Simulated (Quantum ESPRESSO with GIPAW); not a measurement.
**Solid-state NMR of TeO2 by GIPAW**

Aim: the magnetic shielding of every site in TeO2.

Program: Quantum ESPRESSO with GIPAW 8.0dev (patched build). Level of theory: DFT, PBEsol, plane-wave PAW (pslibrary 1.0.0 recipes), scalar-relativistic, GIPAW; a patched development version of the program. Results are calculated unless marked as measured.

## (1) The starting structure

It takes space group P4_32_12 (No. 96, tetragonal). The conventional cell has a = 4.826 Å, b = 4.826 Å, c = 7.654 Å, α = 90.00°, β = 90.00°, γ = 90.00°. Te has 4 O at 1.93 to 2.14 Å nearest. O has 2 Te at 1.93 to 2.14 Å nearest. Farther neighbours and most contacts between anions are not listed.

The cell is a computed entry of the Materials Project; it need not be the form that is stable at ambient conditions.

This structure had its atoms relaxed beforehand (DFT, PBEsol, plane-wave PAW (pslibrary 1.0.0 recipes), Quantum ESPRESSO with GIPAW), starting from the database entry, since shieldings follow bond lengths closely.

## (2) Ground state

First the ground state. The response equations take the occupied wavefunctions as exact, so conv_thr is set much tighter than for an energy. No empty states are asked for: the response is solved without them. The mesh has a spacing of 0.22 Å⁻¹ at most. The PAW files were made with ld1.x from the pslibrary 1.0.0 recipes, with GIPAW reconstruction switched on.

scf.in reads:

```
&control
  calculation = 'scf'
  prefix = 'x'
  outdir = './tmp/'
  pseudo_dir = './'
/
&system
  ibrav = 0
  nat = 12
  ntyp = 2
  ecutwfc = 55
  ecutrho = 330
  nbnd = 36
/
&electrons
  conv_thr = 1.0d-10
  mixing_beta = 0.7
  electron_maxstep = 100
/
ATOMIC_SPECIES
  Te 127.600 Te.pbesol-n-kjpaw_psl.1.0.0-gipaw.UPF
  O 15.999 O.pbesol-n-kjpaw_psl.1.0.0-gipaw.UPF
CELL_PARAMETERS angstrom
  4.82587151 0.00000000 0.00000000
  0.00000000 4.82587151 0.00000000
  0.00000000 0.00000000 7.65413938
ATOMIC_POSITIONS crystal
  Te 0.97797810 0.97797810 0.50000000
  Te 0.52202190 0.47797810 0.25000000
  Te 0.47797810 0.52202190 0.75000000
  Te 0.02202190 0.02202190 -0.00000000
  O 0.86149474 0.74651687 0.30777671
  O 0.13850526 0.25348313 0.80777671
  O 0.74651687 0.86149474 0.69222329
  O 0.24651687 0.63850526 0.55777671
  O 0.75348313 0.36149474 0.05777671
  O 0.63850526 0.24651687 0.44222329
  O 0.36149474 0.75348313 0.94222329
  O 0.25348313 0.13850526 0.19222329
K_POINTS automatic
  6 6 4 0 0 0
```

Run with:

```console
$ mpirun -np 4 pw.x -nk 4 -in scf.in > scf.out
```

Log:

```text
[...]
as large as its charge; the limit is 4.5
     Functions over the limit replaced by smooth ones with the moment of the charge, as mend_augmentation asks: 2
     This moves results (see INPUT_PW). Waves and levels in the save fit builds from 8.0dev_s219 on
     using ibrav=0 with symmetry is DISCOURAGED, use correct ibrav instead

     bravais-lattice index     =            0
     lattice parameter (alat)  =       9.1196  a.u.
     unit-cell volume          =    1202.9414 (a.u.)^3
     number of atoms/cell      =           12
     number of atomic types    =            2
     number of electrons       =        72.00
     number of Kohn-Sham states=           36
     kinetic-energy cutoff     =      55.0000  Ry
     charge density cutoff     =     330.0000  Ry
     scf convergence threshold =      1.0E-10
     mixing beta               =       0.7000
     number of iterations used =            8  plain     mixing
     Exchange-correlation= SLA-PW-PSX-PSC
                           (   1   4  10   8   0   0   0)
[...]
Te                6.00   127.60000     Te( 1.00)
     O                 6.00    15.99900     O ( 1.00)

      8 Sym. Ops. (no inversion) found ( 6 have fractional translation)
[...]
number of k points=    30
[...]
Dense  grid:   121875 G-vectors     FFT dimensions: (  54,  54,  96)

     Smooth grid:    66221 G-vectors     FFT dimensions: (  48,  48,  72)

     Initial potential from superposition of free atoms

     starting charge      71.9992, renormalised to      72.0000
     Starting wfcs are   48 randomized atomic wfcs

     Self-consistent Calculation

     iteration #  1     ecut=    55.00 Ry     beta= 0.70
     Davidson diagonalization with overlap
     ethr =  1.00E-02,  avg # of iterations =  2.0

     total energy              =   -1753.12277651 Ry
     estimated scf accuracy    <       4.58246687 Ry

     iteration #  2     ecut=    55.00 Ry     beta= 0.70
     Davidson diagonalization with overlap
     ethr =  6.36E-03,  avg # of iterations =  6.4

     total energy              =   -1755.72079669 Ry
     estimated scf accuracy    <       1.97756165 Ry

     iteration #  3     ecut=    55.00 Ry     beta= 0.70
     Davidson diagonalization with overlap
     ethr =  2.75E-03,  avg # of iterations =  2.5

     total energy              =   -1755.69195879 Ry
     estimated scf accuracy    <       0.59226459 Ry

[...]
total energy              =   -1756.10922783 Ry
[...]
iteration # 41     ecut=    55.00 Ry     beta= 0.70
     Davidson diagonalization with overlap
     ethr =  4.37E-13,  avg # of iterations = 11.4

     total energy              =   -1756.10922783 Ry
     estimated scf accuracy    <          1.9E-10 Ry

     iteration # 42     ecut=    55.00 Ry     beta= 0.70
     Davidson diagonalization with overlap
     ethr =  2.58E-13,  avg # of iterations =  5.8

     End of self-consistent calculation
     [one-electron energies left out]

!    total energy              =   -1756.10922783 Ry
     total all-electron energy =    -55533.626679 Ry
     estimated scf accuracy    <          4.4E-13 Ry

     The total energy is the sum of the following terms:
     one-electron contribution =     -85.89348610 Ry
     hartree contribution      =      90.47239993 Ry
     xc contribution           =    -124.80153469 Ry
     ewald contribution        =    -246.51636327 Ry
     one-center paw contrib.   =   -1389.37024371 Ry

     convergence has been achieved in  42 iterations
[...]
JOB DONE.
```

Wall time 5.7 min (4 MPI ranks of Intel Xeon Platinum 8488C (Sapphire Rapids), shared host); peak memory 1.1 GiB.

It converged in 42 cycles to an estimated accuracy of 4e-13 Ry, on 30 irreducible k-points.

## (3) GIPAW: job nmr

The job finds the current that a weak uniform field induces (applied as a long wave, q_gipaw) and the field that this current makes at each nucleus. On atoms with p or d valence electrons much of the paramagnetic part arises close to the nucleus, where the PAW partial waves rebuild the true states. pawproj makes the reconstruction use the PAW data sets' own projectors.

nmr.in reads:

```
&inputgipaw
  job = 'nmr'
  prefix = 'x'
  tmp_dir = './tmp/'
  restart_mode = 'from_scratch'
  verbosity = 'low'
  q_gipaw = 0.01
  spline_ps = .true.
  conv_threshold = 1.0d-11
  use_nmr_macroscopic_shape = .false.
  pawproj(1) = .true.
  pawproj(2) = .true.
/
```

Run with:

```console
$ mpirun -np 4 gipaw.x -in nmr.in > nmr.out
```

Log:

```text
[banner, memory and clock lines left out]
[a note of our patched build left out]

     Parallelizing q-star over 1 images

     IMPORTANT: XC functional enforced from input :
     Exchange-correlation= PBESOL
                           (   1   4  10   8   0   0   0)
     Any further DFT definition will be discarded
     Please, verify this is what you really want

     In Te.pbesol-n-kjpaw_psl.1.0.0-gipaw.UPF the largest augmentation function (projectors 2 and 3, L = 1) is 8.4 times
     as large as its charge; the limit is 4.5
     Functions over the limit replaced by smooth ones with the moment of the charge, as in the saved run: 2

[...]
alpha_pv=     39.1535 eV

     spline_ps is .false., expect some extrapolation errors

     q-space interpolation up to    66.00 Rydberg

     GIPAW job: nmr
     NMR macroscopic correction: no
[...]
Computing the magnetic susceptibility     isolve=0    ethr=  0.1000E-10
     Starting from scratch
     k-point #    1 of    30      pool #  1    cpu time:       2.5
[...]
End of magnetic susceptibility calculation

     f-sum rule (1st term):
           -71.1296          0.0000          0.0000
             0.0000        -71.1296          0.0000
             0.0000          0.0000        -71.2069

     f-sum rule (2nd term):
            -1.9183          0.0000          0.0000
             0.0000         -1.9183          0.0000
             0.0000          0.0000         -1.8407

     f-sum rule (should be   -73.0445):
           -73.0479          0.0000          0.0000
             0.0000        -73.0479          0.0000
             0.0000          0.0000        -73.0476

[... susceptibilities left out ...]
     Contributions to the NMR chemical shifts: -------------------------------

     Macroscopic shape contribution in ppm:                    0.00
             0.0000          0.0000          0.0000
             0.0000          0.0000          0.0000
             0.0000          0.0000          0.0000

     Core contribution in ppm:

     Atom  1  Te  pos: (  0.977978  0.977978  0.793032)  core sigma:        5552.72
     Atom  2  Te  pos: (  0.522022  0.477978  0.396516)  core sigma:        5552.72
     Atom  3  Te  pos: (  0.477978  0.522022  1.189548)  core sigma:        5552.72
     Atom  4  Te  pos: (  0.022022  0.022022  0.000000)  core sigma:        5552.72
     Atom  5  O   pos: (  0.861495  0.746517  0.488153)  core sigma:         270.50
     Atom  6  O   pos: (  0.138505  0.253483  1.281185)  core sigma:         270.50
     Atom  7  O   pos: (  0.746517  0.861495  1.097910)  core sigma:         270.50
     Atom  8  O   pos: (  0.246517  0.638505  0.884669)  core sigma:         270.50
     Atom  9  O   pos: (  0.753483  0.361495  0.091638)  core sigma:         270.50
     Atom 10  O   pos: (  0.638505  0.246517  0.701394)  core sigma:         270.50
     Atom 11  O   pos: (  0.361495  0.753483  1.494426)  core sigma:         270.50
     Atom 12  O   pos: (  0.253483  0.138505  0.304878)  core sigma:         270.50

     Bare contribution in ppm:

     Atom  1  Te  pos: (  0.977978  0.977978  0.793032)  bare sigma:         -11.34
[...]
Atom  2  Te  pos: (  0.522022  0.477978  0.396516)  bare sigma:         -11.34
[...]
Atom  3  Te  pos: (  0.477978  0.522022  1.189548)  bare sigma:         -11.34
[...]
Atom  4  Te  pos: (  0.022022  0.022022  0.000000)  bare sigma:         -11.34
[...]
Atom  5  O   pos: (  0.861495  0.746517  0.488153)  bare sigma:          -0.02
[...]
Atom  6  O   pos: (  0.138505  0.253483  1.281185)  bare sigma:          -0.02
[...]
Atom  7  O   pos: (  0.746517  0.861495  1.097910)  bare sigma:          -0.02
[...]
Atom  8  O   pos: (  0.246517  0.638505  0.884669)  bare sigma:          -0.02
[...]
Atom  9  O   pos: (  0.753483  0.361495  0.091638)  bare sigma:          -0.02
[...]
Atom 10  O   pos: (  0.638505  0.246517  0.701394)  bare sigma:          -0.02
[...]
Atom 11  O   pos: (  0.361495  0.753483  1.494426)  bare sigma:          -0.02
[...]
Atom 12  O   pos: (  0.253483  0.138505  0.304878)  bare sigma:          -0.02
[...]
Diamagnetic contribution in ppm:

     Atom  1  Te  pos: (  0.977978  0.977978  0.793032)  dia sigma:         -10.65
[...]
Atom  2  Te  pos: (  0.522022  0.477978  0.396516)  dia sigma:         -10.65
[...]
Atom  3  Te  pos: (  0.477978  0.522022  1.189548)  dia sigma:         -10.65
[...]
Atom  4  Te  pos: (  0.022022  0.022022  0.000000)  dia sigma:         -10.65
[...]
Atom  5  O   pos: (  0.861495  0.746517  0.488153)  dia sigma:          16.98
[...]
Atom  6  O   pos: (  0.138505  0.253483  1.281185)  dia sigma:          16.98
[...]
Atom  7  O   pos: (  0.746517  0.861495  1.097910)  dia sigma:          16.98
[...]
Atom  8  O   pos: (  0.246517  0.638505  0.884669)  dia sigma:          16.98
[...]
Atom  9  O   pos: (  0.753483  0.361495  0.091638)  dia sigma:          16.98
[...]
Atom 10  O   pos: (  0.638505  0.246517  0.701394)  dia sigma:          16.98
[...]
Atom 11  O   pos: (  0.361495  0.753483  1.494426)  dia sigma:          16.98
[...]
Atom 12  O   pos: (  0.253483  0.138505  0.304878)  dia sigma:          16.98
[...]
Paramagnetic contribution in ppm:

     Atom  1  Te  pos: (  0.977978  0.977978  0.793032)  para sigma:       -4610.78
[...]
Atom  2  Te  pos: (  0.522022  0.477978  0.396516)  para sigma:       -4610.78
[...]
Atom  3  Te  pos: (  0.477978  0.522022  1.189548)  para sigma:       -4610.78
[...]
Atom  4  Te  pos: (  0.022022  0.022022  0.000000)  para sigma:       -4610.78
[...]
Atom  5  O   pos: (  0.861495  0.746517  0.488153)  para sigma:         -49.36
[...]
Atom  6  O   pos: (  0.138505  0.253483  1.281185)  para sigma:         -49.36
[...]
Atom  7  O   pos: (  0.746517  0.861495  1.097910)  para sigma:         -49.36
[...]
Atom  8  O   pos: (  0.246517  0.638505  0.884669)  para sigma:         -49.36
[...]
Atom  9  O   pos: (  0.753483  0.361495  0.091638)  para sigma:         -49.36
[...]
Atom 10  O   pos: (  0.638505  0.246517  0.701394)  para sigma:         -49.36
[...]
Atom 11  O   pos: (  0.361495  0.753483  1.494426)  para sigma:         -49.36
[...]
Atom 12  O   pos: (  0.253483  0.138505  0.304878)  para sigma:         -49.36
[...]
Paramagnetic US occ-occ contribution in ppm:

     Atom  1  Te  pos: (  0.977978  0.977978  0.793032)  para_oo sigma:         -11.24
[...]
Atom  2  Te  pos: (  0.522022  0.477978  0.396516)  para_oo sigma:         -11.24
[...]
Atom  3  Te  pos: (  0.477978  0.522022  1.189548)  para_oo sigma:         -11.24
[...]
Atom  4  Te  pos: (  0.022022  0.022022  0.000000)  para_oo sigma:         -11.24
[...]
Atom  5  O   pos: (  0.861495  0.746517  0.488153)  para_oo sigma:          -3.67
[...]
Atom  6  O   pos: (  0.138505  0.253483  1.281185)  para_oo sigma:          -3.67
[...]
Atom  7  O   pos: (  0.746517  0.861495  1.097910)  para_oo sigma:          -3.67
[...]
Atom  8  O   pos: (  0.246517  0.638505  0.884669)  para_oo sigma:          -3.67
[...]
Atom  9  O   pos: (  0.753483  0.361495  0.091638)  para_oo sigma:          -3.67
[...]
Atom 10  O   pos: (  0.638505  0.246517  0.701394)  para_oo sigma:          -3.67
[...]
Atom 11  O   pos: (  0.361495  0.753483  1.494426)  para_oo sigma:          -3.67
[...]
Atom 12  O   pos: (  0.253483  0.138505  0.304878)  para_oo sigma:          -3.67
[...]
Paramagnetic US L_R Q_R contribution in ppm:

     Atom  1  Te  pos: (  0.977978  0.977978  0.793032)  para_lq sigma:         508.95
[...]
Atom  2  Te  pos: (  0.522022  0.477978  0.396516)  para_lq sigma:         508.95
[...]
Atom  3  Te  pos: (  0.477978  0.522022  1.189548)  para_lq sigma:         508.95
[...]
Atom  4  Te  pos: (  0.022022  0.022022  0.000000)  para_lq sigma:         508.95
[...]
Atom  5  O   pos: (  0.861495  0.746517  0.488153)  para_lq sigma:        -222.20
[...]
Atom  6  O   pos: (  0.138505  0.253483  1.281185)  para_lq sigma:        -222.20
[...]
Atom  7  O   pos: (  0.746517  0.861495  1.097910)  para_lq sigma:        -222.20
[...]
Atom  8  O   pos: (  0.246517  0.638505  0.884669)  para_lq sigma:        -222.20
[...]
Atom  9  O   pos: (  0.753483  0.361495  0.091638)  para_lq sigma:        -222.20
[...]
Atom 10  O   pos: (  0.638505  0.246517  0.701394)  para_lq sigma:        -222.20
[...]
Atom 11  O   pos: (  0.361495  0.753483  1.494426)  para_lq sigma:        -222.20
[...]
Atom 12  O   pos: (  0.253483  0.138505  0.304878)  para_lq sigma:        -222.20
[...]
Total NMR chemical shifts in ppm: ---------------------------------------
     (adopting the Simpson convention for anisotropy and asymmetry)-----------

     Atom  1  Te  pos: (  0.977978  0.977978  0.793032)  Total sigma:        1417.65
          1445.9042        376.5082       -146.2978
           376.5082       1445.9042        146.2978
          -109.4917        109.4917       1361.1554

     Te      1    anisotropy:   -652.12    eta:    0.8620
[...]
Atom  2  Te  pos: (  0.522022  0.477978  0.396516)  Total sigma:        1417.65
[... its tensor is left out ...]
     Atom  3  Te  pos: (  0.477978  0.522022  1.189548)  Total sigma:        1417.65
[... its tensor is left out ...]
     Atom  4  Te  pos: (  0.022022  0.022022  0.000000)  Total sigma:        1417.65
[... its tensor is left out ...]
     Atom  5  O   pos: (  0.861495  0.746517  0.488153)  Total sigma:          12.23
            25.5213          4.1442         25.9473
            -1.7867         22.9396         15.7498
            35.8132         21.6413        -11.7647

     O       5    anisotropy:    -68.83    eta:    0.5490
[...]
Atom  6  O   pos: (  0.138505  0.253483  1.281185)  Total sigma:          12.23
[... its tensor is left out ...]
     Atom  7  O   pos: (  0.746517  0.861495  1.097910)  Total sigma:          12.23
[... its tensor is left out ...]
     Atom  8  O   pos: (  0.246517  0.638505  0.884669)  Total sigma:          12.23
[... its tensor is left out ...]
     Atom  9  O   pos: (  0.753483  0.361495  0.091638)  Total sigma:          12.23
[... its tensor is left out ...]
     Atom 10  O   pos: (  0.638505  0.246517  0.701394)  Total sigma:          12.23
[... its tensor is left out ...]
     Atom 11  O   pos: (  0.361495  0.753483  1.494426)  Total sigma:          12.23
[... its tensor is left out ...]
     Atom 12  O   pos: (  0.253483  0.138505  0.304878)  Total sigma:          12.23
[... its tensor is left out ...]
```

Wall time 28 min (4 MPI ranks); peak memory 0.59 GiB; 1.8 h of CPU time.

The f-sum rule is met to 0.0034 of 73.0 (0.005 %). Converged shieldings require that this miss be small, but a small miss does not prove them. This build smooths some augmentation functions of the files as it reads them, which, it says, moves results; by how much was not measured here.

From the symmetric part of each tensor, with principal values σ11 ≤ σ22 ≤ σ33: σ_iso is their mean, the span is σ33 − σ11 and the skew 3(σ_iso − σ22)/span. (gipaw.x prints an anisotropy in another convention.)

| site | atom no. | atoms in cell | σ_iso (ppm) | span (ppm) | skew |
| --- | --- | --- | --- | --- | --- |
| Te | 1 | 4 | 1418 | 840 | -0.11 |
| O | 5 | 8 | 12.2 | 81.4 | -0.38 |

The macroscopic shape term is switched off. For a spherical sample the valence susceptibility of this run would add about 6 ppm to every site, a rough estimate, since the susceptibility converges slowly and lacks part of the PAW terms. Differences within the crystal don't depend on it, but shieldings of different compounds can't be compared to better than a few ppm without it.

In this run the largest span among the lighter atoms is that of O (site symmetry 1), with principal values -33.7, 22.6 and 47.8 ppm.

17O also has a quadrupolar coupling here. It is not given: on PAW files the efg job of this gipaw.x leaves out the augmentation charge of neighbouring atoms and can miss by tens of per cent.

## (4) From shieldings to shifts

Covalently bonded atoms count as neighbours within 1.18 times the sum of their radii. Otherwise a cation's neighbours lie within 1.2 times its shortest bond (1.3 for large cations, each anion's radius taken off where they differ), and an anion's are the cations that count it.

| site | atom no. | atoms in cell | surroundings | bonds (Å) | σ_iso (ppm) |
| --- | --- | --- | --- | --- | --- |
| Te | 1 | 4 | TeO4 | 1.93 to 2.14 | 1418 |
| O | 5 | 8 | bound to Te2 | 1.93 to 2.14 | 12.2 |

Simulated spectrum: 125Te MAS at 20 kHz, 9.4 T (127.3 MHz), lines broadened by 3.1 ppm; the axis counts ppm from the isotropic position of Te, as −Δσ; rigid lattice, with dipolar and J couplings left out. Its lines over 1.5 % of the strongest:

| offset (ppm) | area |
| --- | --- |
| 628 | 0.02 |
| 471 | 0.11 |
| 314 | 0.36 |
| 157 | 0.81 |
| 0 | 1.00 |
| -157 | 0.97 |
| -314 | 0.32 |
| -471 | 0.09 |
| -628 | 0.02 |

Spinning sidebands lie 157.1 ppm apart.

## (5) Results

```json
{
  "17O shielding without shape term": "12.2 ppm",
  "125Te shielding without shape term": "1418 ppm"
}
```

In words: 17O has one site (bound to Te2), with isotropic shielding 12.2 ppm (shape term left out). A shift needs a reference, δ = σ_ref − σ, fixed on measured compounds; for 17O of this kind at this level too few were at hand, or they scattered too widely about a line, so none is given. No sound run at another cutoff or mesh is at hand, so convergence rests on the f-sum rule and on experience with these files. Spin-orbit coupling is missing, which matters for Te and for the light atoms bound to such centres. The scalar-relativistic files are used with non-relativistic response operators, which weighs most on the heavy atoms' own shieldings. This build of gipaw.x prints that it is not audited and that its numbers are no references by themselves. It also reports spline_ps as false although the input sets it; why was not traced. pw.x warned of eigenvalues not converged in some cycles of 1 ground-state run, which then met the threshold. 1 further run of this session failed or came with warnings and is not shown (1 cut off at the time limit).

[Banner, clock, file and message-heading lines were taken out of the pw.x and gipaw.x logs.]

[Logs are printed without paths, hosts, clocks, repeated set-up lines and the standing remarks that a program may print on its own settings, such as how far it seeks lower states.]

[Hosts, paths, dates, database ids (printed as entryN), source tags and the programs' standing remarks are cut or masked in the printed files.]

[Where no reference line passes its bar on scatter, no shift is given, so a measured shift of this compound may stand uncompared.]
